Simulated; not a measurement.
# Polar-optical mobility of electrons in ordered AlGaN₂ at 250 K: a student's solution corrected

Impurities can be kept out of a crystal, but its lattice vibrations cannot. Anyone weighing a polar nitride as an electron conductor therefore wants the ceiling that optical phonons alone set on the mobility. The crystal here is AlGaN₂ in space group P3m1, where planes of aluminium and gallium alternate along the threefold axis. Aluminium gallium nitride is usually grown with the two metals mixed at random, so the numbers belong to the ordered crystal as computed. What mobility do polar optical phonons allow at 250 K, and can the simple low-temperature formula be trusted there?

| quantity | symbol | value | unit | origin |
| --- | --- | --- | --- | --- |
| temperature | T | 250 | K | chosen condition |
| electron band mass at Γ | m | 0.251 | m₀ | computed [1] |
| high-frequency dielectric constant (mean of the diagonal) | ε_∞ | 5.027 | – | computed [1] |
| static dielectric constant (mean of the diagonal) | ε_s | 9.207 | – | computed [1] |
| effective LO phonon energy (the polar modes lumped by their infrared strengths, mean over directions) | ħω_LO | 101.4 | meV | computed [1] |
| fundamental gap, direct, from the Γ point to the Γ point (context) | E_g | 3.09 | eV | computed [1] |

[1] Computed: unnamed code, DFT LDA, scalar-relativistic, plane waves, PAW.

Constants: Ry = 13.606 eV; k_B = 8.6173×10⁻⁵ eV/K; ħ = 6.5821×10⁻¹⁶ eV s; m_0 = 9.1094×10⁻³¹ kg; e = 1.6022×10⁻¹⁹ C; k_B = 1.3806×10⁻²³ J/K; h = 6.6261×10⁻³⁴ J s; h = 4.1357×10⁻¹⁵ eV s.

## A student's solution, with one mistake

Near the band edge an electron can only absorb a phonon, at the rate 1/τ₀ = 2αωN, and μ = eτ₀/m.

Polar part of the screening:

1/ε* = 1/ε_∞ − 1/ε_s = 1/5.027 − 1/9.207 = 0.09031

Fröhlich constant, with the Rydberg energy in meV:

α = (1/ε*) √[(m/m₀) Ry/ħω] = 0.09031 × √(0.251 × 13.606 × 1000/101.4) = 0.524

Phonon energy over thermal energy:

β = ħω/k_BT = 0.1014/(8.6173×10⁻⁵ × 250) = 4.707

Angular frequency:

ω = 0.1014 eV/(6.5821×10⁻¹⁶ eV s) = 1.541×10¹⁴ s⁻¹

Number of phonons per mode, thermal energy over phonon energy:

N = k_BT/ħω = 1/4.707 = 0.2124

Mobility, with 10⁴ converting m² to cm²:

μ = 1.6022×10⁻¹⁹/(2 × 0.524 × 1.541×10¹⁴ × 0.2124)/(0.251 × 9.1094×10⁻³¹) × 10⁴ = 204 cm²/(V s)

## Tutor: these phonons are not classical

The fault is in N. The classical occupation k_BT/ħω is the limit of Planck's 1/(e^β − 1) for β ≪ 1, and the solution had itself just found β near 5. The solution also contradicts itself: it puts the electrons at the band edge because ħω is much larger than k_BT, then counts phonons as if it were much smaller. A test on cooling would have exposed this. The classical N makes μ grow only as 1/T, whereas freezing out the phonons must make it grow exponentially.

## The scattering rate from the golden rule

For a parabolic band and one dispersionless, isotropic polar mode, the squared Fröhlich matrix element, without the occupation factor, is

|M_q|² = e²ħω/(2ε₀ε*Vq²)

The golden rule for absorption reads

W₊ = (2π/ħ) Σ_q |M_q|² N δ(ħ²q²/2m + ħ²kq cosθ_q/m − ħω)

Turn the sum into V/(2π)³ ∫ 2πq² dq d(cosθ_q). The factor q² cancels, and the angular integral of the delta function gives m/(ħ²kq):

W₊ = [e²ωm/(4πε₀ε*ħ²k)] N ∫ dq/q

With k_ω² = 2mω/ħ, energy conservation limits q to the range from √(k² + k_ω²) − k to √(k² + k_ω²) + k. The integral is therefore 2 sinh⁻¹(k/k_ω). Inserting

α = [e²/(4πε₀ħ)] √(m/2ħω)/ε*

gives

W₊ = 2αωN (ħω/E)^½ sinh⁻¹(E/ħω)^½

For emission, N becomes N + 1 and the limits are k ± √(k² − k_ω²), so that

W₋ = 2αω(N + 1) (ħω/E)^½ sinh⁻¹(E/ħω − 1)^½, for E > ħω only

For x = E/ħω ≪ 1, sinh⁻¹(√x)/√x ≈ 1 − x/6. Only absorption remains, and

1/τ₀ = 2αωN

A thermal electron that has absorbed a phonon re-emits it some tens of times faster than it absorbed it. If its direction is taken as lost in the process, τ₀ relaxes the momentum:

μ = eτ₀/m = e(e^β − 1)/(2αωm)

## The working redone

The student's values of α, β and ω stand.

N = 1/(e^4.707 − 1) = 0.009114

τ₀ = 1/(2 × 0.524 × 1.541×10¹⁴ × 0.009114) = 6.79×10⁻¹³ s = 679 fs

μ = 1.6022×10⁻¹⁹ × 6.79×10⁻¹³/(0.251 × 9.1094×10⁻³¹) × 10⁴ = 4760 cm²/(V s)

Two assumptions can be checked. The share of a Boltzmann gas above the emission threshold is (2/√π) ∫ √y e^(−y) dy from β upwards. Integration by parts gives

f_> = erfc(√β) + 2√(β/π) e^(−β) ≈ 0.002 + 0.02211 = 0.024

Few electrons can emit the effective phonon of 101.4 meV at once. The mean free path at the mean thermal speed is

ℓ = √(8k_BT/πm) τ₀ = √(3.844×10¹⁰) m/s × 6.79×10⁻¹³ s = 133 nm

and the thermal wavelength is

λ_T = h/√(2πmk_BT) = 6.6261×10⁻³⁴/√(1.983×10⁻⁵³ × 250) m = 9.41 nm

The path is much longer than the wave, so a Boltzmann description is sound.

## What the full Boltzmann equation adds

In general no relaxation time exists, because electrons scattered into a state bring momentum with them. Write the field-induced change of the distribution as proportional to v τ(E) ∂f₀/∂E. For non-degenerate carriers, detailed balance then turns the linearised equation into

(W₊ + W₋) τ(E) = 1 + Σ_± W_± c_± √[(E ± ħω)/E] τ(E ± ħω)

Here c_± is the mean cosine of the scattering angle. Since q² is proportional to A − cosθ, the weight 1/q² gives

c_± = A − 2/ln[(A + 1)/(A − 1)], A = (2E ± ħω)/(2√[E(E ± ħω)])

Each starting energy between 0 and ħω heads a ladder E + nħω. Begin with τ = 1/(W₊ + W₋), iterate until τ settles, and add rungs until the result no longer changes. The mobility is e/m times the mean of τ with weight E^(3/2) e^(−E/k_BT). This is Rode's method.

Simple form and iterated solution against temperature (linearised Boltzmann equation for the same parabolic band, solved numerically with in-scattering on the ladder of energies E + nħω (Rode's method)):

| T (K) | ħω/k_BT | simple (cm²/(V s)) | iterated (cm²/(V s)) |
| --- | --- | --- | --- |
| 150 | 7.84 | 1.11×10⁵ | 1.29×10⁵ |
| 250 | 4.71 | 4760 | 5510 |
| 400 | 2.94 | 779 | 805 |

From 250 K to 150 K the simple mobility rises about 23-fold; the student's occupation would have allowed a factor of 5/3.

| quantity | this estimate | held against | unit | estimate less reference |
| --- | --- | --- | --- | --- |
| polar-optical mobility | 4760 | 5510 (a) | cm²/(V s) | −750 (−13.6 %) |

(a) Linearised Boltzmann equation for the same parabolic band, solved numerically with in-scattering on the ladder of energies E + nħω (Rode's method), non-degenerate carriers.

## Why the simple formula is low

The reference is a fuller calculation with the same band and phonon, so the miss of 13.6 % belongs to the treatment of transport alone. Its main cause can be argued from the equation above. An absorption followed by emission keeps the fraction c² of the forward momentum. For small x, A ≈ 1/(2√x) and c ≈ 1/(3A), so c² ≈ 4x/9. The mobility weight has its mean at E = 5k_BT/2, where x is about 0.5. Roughly a fifth of the momentum survives by this leading term, and somewhat less by the full c.

The fall of the absorption rate, x/6, lengthens τ by a further 8 % or so. Against both works the emission threshold: the few electrons above it are fast and hold roughly a tenth of the mobility weight. The balance has the sign and size of the miss.

At 400 K the two columns differ by only 3 %. That is no sign of a better formula: many more electrons can emit there, and their loss nearly cancels the gain from in-scattering.

## How far to trust the ceiling

With one parabolic band and one effective phonon, the ceiling at 250 K is 5510 cm²/(V s), and the simple formula reaches it to within about 14 %, from below. That agreement tests the formula inside the model only. The ceiling of the crystal with all its polar modes should lie lower than 5510 cm²/(V s), and whether the simple figure is still below it is not shown here. The inputs matter as much as those 14 %. At fixed dielectric constants μ varies as m^(−3/2), so a mass 10 % too light, a plausible error for LDA with its too small gap, raises μ by about 17 %. Near β = 4.7 the mobility also varies as roughly the fourth power of ħω, so 3 % in the phonon energy moves it by some 12 %. Lumping the polar modes into one does more than blur that energy. The crystal also has weakly polar modes at much lower energies. They hardly count in a mean weighted by infrared strength, but at 250 K they are far more heavily occupied, and a thermal electron can emit some of them at once. The scattering they add is missing from the model, and it may well lower the mobility by more than those 12 %. The computed band also grows heavier above its edge, which the parabolic form ignores and which lowers the mobility further.

Acoustic, piezoelectric and impurity scattering can only lower the mobility, and they take over at low temperature, where the exponential rise is never reached in a real sample. The weakly polar modes flatten that rise too, so of the three temperatures in the table 150 K gives the least reliable ceiling.

The next calculation should solve the Boltzmann equation with each polar mode at its own energy and coupling. After that, the conduction band should be taken from a quasiparticle (GW) method. The wider gap should make the electron heavier, and the mobility would come down.

Wall times in the study that this comes from, which may hold more runs than are used here (LDA, AlGaN2, 4 atoms, k-mesh 9×9×6, cutoff 420 eV), all on 2 threads of Arm Neoverse V2, shared host:

| run | runs | wall time |
| --- | --- | --- |
| cell relaxation | 2 | 6.8 to 20 s each |
| SCF and states at listed k-points, from a saved state | 1 | 5.9 s |
| DFPT phonons | 1 | 1.9 min |

[Starting structures of one or more of these runs were taken from the Materials Project.]
